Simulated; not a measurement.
# AlN (F-43m): Cu_Al, q = +1, part 2 of 2

Aim: the structure, spin and electronic states of Cu_Al in AlN (F-43m) with charge +1. The model is a cell of 54 host atoms with 1 Al taken out and 1 Cu put in.

Plane-wave PAW DFT, r2SCAN; relaxation and single points of a defect supercell at fixed charge in a uniform background.

So far: Starting point; Geometry, r2SCAN.

## 3. Levels and charges at this geometry

Level of this step: plane-wave PAW DFT, r2SCAN; single point of a charged defect supercell on the structure relaxed with r2SCAN; PAW set soft_1.

The relaxed structure is kept and the sampling changed to a 2×2×2 shifted mesh. This run also reports how far each state near the gap is spread, and the spin density at the nuclei.

The sampling is now a 2×2×2 shifted mesh.

The input, qp1_M1.point/input.yaml:

```yaml
crystal:
  checkpoint: "../qp1_M1.relax.run"
  host: checkpoint
total_charge: 1
basis:
  ecutwfc: 500
  xc_grid: 2
hamiltonian:
  xc: r2scan
  pseudopotentials: { kind: paw, paw: { folder: soft_1 } }
kpoints:
  mp_grid: { grid: [2, 2, 2], shift: [0.5, 0.5, 0.5] }
magnetization:
  spin_polarized: true
  initial_magnetization: 1
  spin_locking: { lock_magnetization: hard }
scf:
  occupations: { method: fermi_dirac, width: 0.01 }
  max_iter: 60
output:
  forces: true
  eigenvalues: true
  charged_corrections:
    epsilon: 4.64
    static_epsilon: 8.51
    defect_position: [0.333333, 0.666667, 0.666667]
  eigenstates: { localisation: true }
  populations: true
  efg: {}
checkpoint:
  read: "../qp1_M1.relax.run"
  write: "../qp1_M1.point.run"
  compress: false
  write_wavefunctions: false
  write_every: 100000
```

Run with:

```
$ dft run input.yaml --threads 4 --pin off --max-ram 7536MiB --backend cpu --events-out ev --progress --plain --runs-dir out
```

Numbers of over 12 decimals in the logs are rounded to 6 here.

Output:

```text
[...]
crystal.checkpoint: the structure is that of <dir>, a `relax` run, at its step 5: its result, under r2scan at a charge of 1 e; 54 atoms read, 1 with a starting moment; crystal.structure_sha256 for this input is
[...]
Crystal: 54 atoms, lattice volume = 563.102 Å³
Basis set: ecut = 500 eV, 14331 PW (Γ), exchange–correlation on 144×144×144 points (8 copies of the dense FFT grid, shifted against one another)
Bands: 170, of which v1, the nominal top of the filled ones, is band 116 counted from 1 (115 counted from 0)
Symmetry: 1 space group operations
[...]
k-points: 4 of 8 (time reversal used)
[...]
Stability of the state it starts from, as read at its close in the collinear treatment: not read, because the mixer in use, unlike msr1, does not test its closes by its own steps (another_mixer); its run was given moments
Starting moments: Σ|m| = 1 μB on 1 of 54 sites; this step starts from the density that it was given
[...]
SCF iter  13: F=-31159.790937 eV  HF=-31159.790937 eV  |F-HF|=1.34e-9  |Δ(HF+E_count)|=   1.31e-9  Δρ=3.17e-7 (↑3.17e-7 ↓2.98e-7)  dr2=1.71e-9  dr2_τ=1.67e-11  dr2_m=2.51e-11  M=1.000 μB ∫|m|=2.252 μB  ethr=2.36e-11  ⟨swp⟩=3.0  Hψ=3032  notcnv=0
SCF 1 converged in 13 iterations: F = -31159.790937 eV  dr2 = 1.71e-9
[...]
this state was not tested for a lower state beside it, because the mixer in use, unlike msr1, does not test its closes by its own steps (another_mixer; see scf.mixing.algorithm and scf.lower_state_search)
SCF converged after 13 iterations
Magnetization: 1.0000 μB (116.0000 up, 115.0000 down)
Absolute magnetization: 2.3794 μB (∫|ρ↑−ρ↓|, with the PAW one-centre terms)
[...]
Per-site moments (μB) at R_I (Å): [(1.9484387594532304e-5, 0.778789), (0.00054064, 0.776609), (2.8413872318467226e-5, 0.778666), [... 51 left out ...]
Free energy (F): -31159.790937 eV
[...]
Internal energy: -31159.790937 eV  (E = F + TS)
E sigma→0 (E₀):  -31159.790937 eV
Fermi energy:    7.159744 (↑ 7.179414, ↓ 7.114211) eV
[...]
--- Forces (eV/Å), atoms counted from 1 ---
  atom   1  Al     0.05483078     0.03411794     0.03039493
  atom   2  N     -0.06305257    -0.05299121    -0.05191927
  [... 15 atoms left out ...]
  atom  18  N     -0.18865457     0.07967688     0.08613655
  [... 6 atoms left out ...]
  atom  25  Al    -0.08055618     0.06301131    -0.01962273
  [... 3 atoms left out ...]
  atom  29  Al     0.08705875     0.00965376     0.08961541
  atom  30  N      0.08243535    -0.18746007     0.07964122
  [... 2 atoms left out ...]
  atom  33  Al     0.09491765     0.08913384     0.00625421
  atom  34  N      0.08693385     0.08087723    -0.18625314
  atom  35  Cu     0.00524629     0.00539694     0.01285581
  atom  36  N     -0.05122454    -0.05720057    -0.05214202
  [... 10 atoms left out ...]
  atom  47  Al    -0.01884387     0.06551153    -0.08008472
  [... 3 atoms left out ...]
  atom  51  Al    -0.01956718    -0.08222463     0.06777817
  [... 3 atoms left out ...]
  max |Σ_I F_I| component: 2.93e-2 eV/Å
--- PAW observables at the nuclei: V_zz in 10²¹ V/m², potentials from the cell's mean, atoms counted from 1 ---
  [... 34 lines on atoms farther from the defect left out ...]
  atom  18  N  V_zz =    +5.606769   η = 0.0333   by run symmetry: allowed
            electrostatic potential = -515.700142 V   contact ρ = 1412.649827 e/Å³   contact ρ_s (e/Å³): all electrons +0.417840, valence +0.738097
  [... 12 lines on atoms farther from the defect left out ...]
  atom  25  Al V_zz =    +0.943851   η = 0.4222   by run symmetry: allowed
[...]
atom  29  Al V_zz =    +0.959735   η = 0.3069   by run symmetry: allowed
[...]
atom  30  N  V_zz =    +5.607070   η = 0.0332   by run symmetry: allowed
[...]
atom  33  Al V_zz =    +0.957402   η = 0.3047   by run symmetry: allowed
[...]
atom  34  N  V_zz =    +5.613340   η = 0.0324   by run symmetry: allowed
[...]
atom  35  Cu V_zz =    +0.310490   η = 0.0406   by run symmetry: allowed
[...]
atom  36  N  V_zz =    +6.736047   η = 0.0007   by run symmetry: allowed
[...]
atom  47  Al V_zz =    +0.941782   η = 0.4246   by run symmetry: allowed
[...]
atom  51  Al V_zz =    +0.941276   η = 0.4306   by run symmetry: allowed
[...]
--- Charged-cell corrections in eV (Makov–Payne, q = +1.000 e, ε = 4.640 of the electrons, 8.510 with the ions) ---
[...]
E_corr1          = +0.542727  (monopole, q²α_M/2εL)
  F Makov-Payne    = n/a  (the rows are of the electrons' constant alone; dft place-levels tells what screens the charge)
[...]
--- Band table (eV; the first three rows and the last of 8) ---
[...]
[... further k-points left out ...]
--- Löwdin populations: 54 sites ---
  site symbol       q [e]    m [muB]
     0     Al      1.8743    -0.0001
     1      N      6.0402     0.0007
  [... 15 atoms left out ...]
    17      N      5.9273     0.3467
  [... 6 atoms left out ...]
    24     Al      1.8945    -0.0047
  [... 3 atoms left out ...]
    28     Al      1.8910    -0.0097
    29      N      5.9273     0.3464
  [... 2 atoms left out ...]
    32     Al      1.8910    -0.0097
    33      N      5.9271     0.3476
    34     Cu     17.7170     0.2699
    35      N      5.9068    -0.3992
  [... 10 atoms left out ...]
    46     Al      1.8944    -0.0047
  [... 3 atoms left out ...]
    50     Al      1.8945    -0.0047
  [... 3 atoms left out ...]
  spilling = 0.007594 (of n_electrons = 231.000000)
```

It took 1.7 min on 4 threads of Arm Neoverse V2, shared host; peak memory 3.1 GiB; 6.6 min of CPU time.

In the SCF lines HF is the Harris–Foulkes energy and dr2 the Hartree energy of the density residual, in eV; the loop may stop once dr2 is under the threshold and the program's other checks hold. Hψ counts applications of the Hamiltonian.

Under r2SCAN at a 2×2×2 shifted mesh the largest force component on this structure is 0.19 eV/Å, so it isn't at rest in these settings.

From eigenstates.tsv, first k-point; energies on the run's zero. The participation number counts the atoms that a state is spread over, of 54; bands count from 0.

```tsv
spin	band	energy (eV)	occupation	participation	largest share on	share
down	109	6.449	1.00	30.3	N20	0.05
down	110	6.521	1.00	29.4	N38	0.06
down	111	6.522	1.00	29.4	N38	0.06
down	112	6.712	1.00	26.0	N2	0.07
down	113	6.712	1.00	26.0	N44	0.07
down	114	6.740	1.00	7.3	Cu35	0.25
down	115	7.840	0.00	5.5	Cu35	0.28
down	116	7.841	0.00	5.5	Cu35	0.28
down	117	12.010	0.00	49.8	Al9	0.03
down	118	12.078	0.00	49.2	Al9	0.03
down	119	12.078	0.00	49.2	Al9	0.03
up	110	6.496	1.00	28.2	N38	0.07
up	111	6.497	1.00	28.2	N38	0.07
up	112	6.669	1.00	24.7	N2	0.07
up	113	6.669	1.00	24.7	N44	0.07
up	114	6.941	1.00	11.2	N18	0.18
up	115	6.942	1.00	11.1	N30	0.16
up	116	7.410	0.00	5.0	N36	0.33
up	117	12.026	0.00	50.0	Al9	0.03
up	118	12.066	0.00	49.3	Al9	0.03
up	119	12.066	0.00	49.3	Al9	0.03
up	120	12.144	0.00	53.4	N36	0.02
```

Under r2SCAN at the first k-point of a 2×2×2 shifted mesh, the highest filled state is spin up, spread over 11 of 54 atoms, and the lowest empty one, 0.47 eV above it, is spin up, spread over 5 of 54 atoms.

Löwdin populations of the atoms near the centre, and their excess over far atoms of the same element, which can also hold differences between inequivalent host sites (the log counts sites from 0):

```tsv
atom	distance from the centre (Å)	electrons	excess
Cu35	0.01	17.717	-
N30	1.95	5.927	-0.105
N34	1.95	5.927	-0.105
N18	1.96	5.927	-0.105
N36	1.98	5.907	-0.126
Al47	3.10	1.894	0.019
Al51	3.10	1.894	0.019
Al25	3.11	1.895	0.019
```

The largest moments in the atoms' spheres: Cu35 0.32, N36 -0.25, N34 0.22, N18 0.22, N30 0.22, N42 0.04 μB.

From the caveats of place-levels on the r2SCAN run of this state at a 2×2×2 shifted mesh, each cut to its opening words:

- charge +1 (1 μB): its alignment with the host at atomic sites is doubtful: the mean over the far sites moves by -0.1475 eV from their farther parts to their nearer, more than [...]
- charge +1 (1 μB): flagged: stability check not made

## 4. Results

```json
{
 "charge": "+1",
 "total moment": "1.00 μB, locked in the input",
 "energy over the lowest state of this charge, uncorrected": "0.24 eV",
 "energy gained in the first finished relaxation of this state as set up": "1.92 eV, from the randomly displaced start",
 "largest displacement from the ideal sites": "0.09 Å",
 "neighbours of Cu35": "N 1.96, N 1.96, N 1.96, N 1.99, Al 3.11, Al 3.11, Al 3.11, Al 3.11, Al 3.11, Al 3.11, Al 3.11, Al 3.11, Al 3.11, Al 3.12 Å",
 "correction by place-levels, image charge and alignment (r2SCAN)": "0.36 eV",
 "move of Cu35 off its site": "0.01 Å",
 "highest filled state at the first k-point": "spin up, spread over 11 of 54 atoms",
 "lowest empty state at the first k-point": "0.47 eV above it, spin up, spread over 5 of 54 atoms",
 "largest moment in an atom's sphere": "0.32 μB on Cu35"
}
```

At charge +1 the cell relaxes by 1.92 eV from its start (a figure that depends in part on that start) in its first finished relaxation; after the last one (r2SCAN) atoms stand up to 0.09 Å from the ideal sites; at the first k-point the highest filled state is spread over 11 of 54 atoms and the lowest empty one lies 0.47 eV above it. place-levels (r2SCAN) holds charge +1 at 3 μB (lowest) and 1 μB (0.23 eV over the lowest), and puts (+1/0) at 0.57 eV above the valence top, with a gap of 3.92 eV. Another run of this charge, with another spin or start, lies 0.24 eV lower under r2SCAN at a 2×2×2 shifted mesh, so this is not the ground state. The energy fell by 1.923 eV from the randomly displaced start; against the sites as typed, N36 ends farthest off, by 0.09 Å, once the mean shift is taken out. Limits: r2SCAN makes the gap too small and tends to spread out bound carriers; force components of up to 0.19 eV/Å remain in a run at the final settings.

[Logs are printed without paths, hosts, clocks, repeated set-up lines and the standing remarks that a program may print on its own settings, such as how far it seeks lower states.]

[Hosts, paths, dates, database ids (printed as entryN), source tags and the programs' standing remarks are cut or masked in the printed files.]

[A defect's name tells the site on which it was built; relaxed atoms can leave that site.]

[For some hosts the program warned that the k-mesh of the response run may be too coarse for force constants and the static dielectric constant; such warnings are not shown here.]
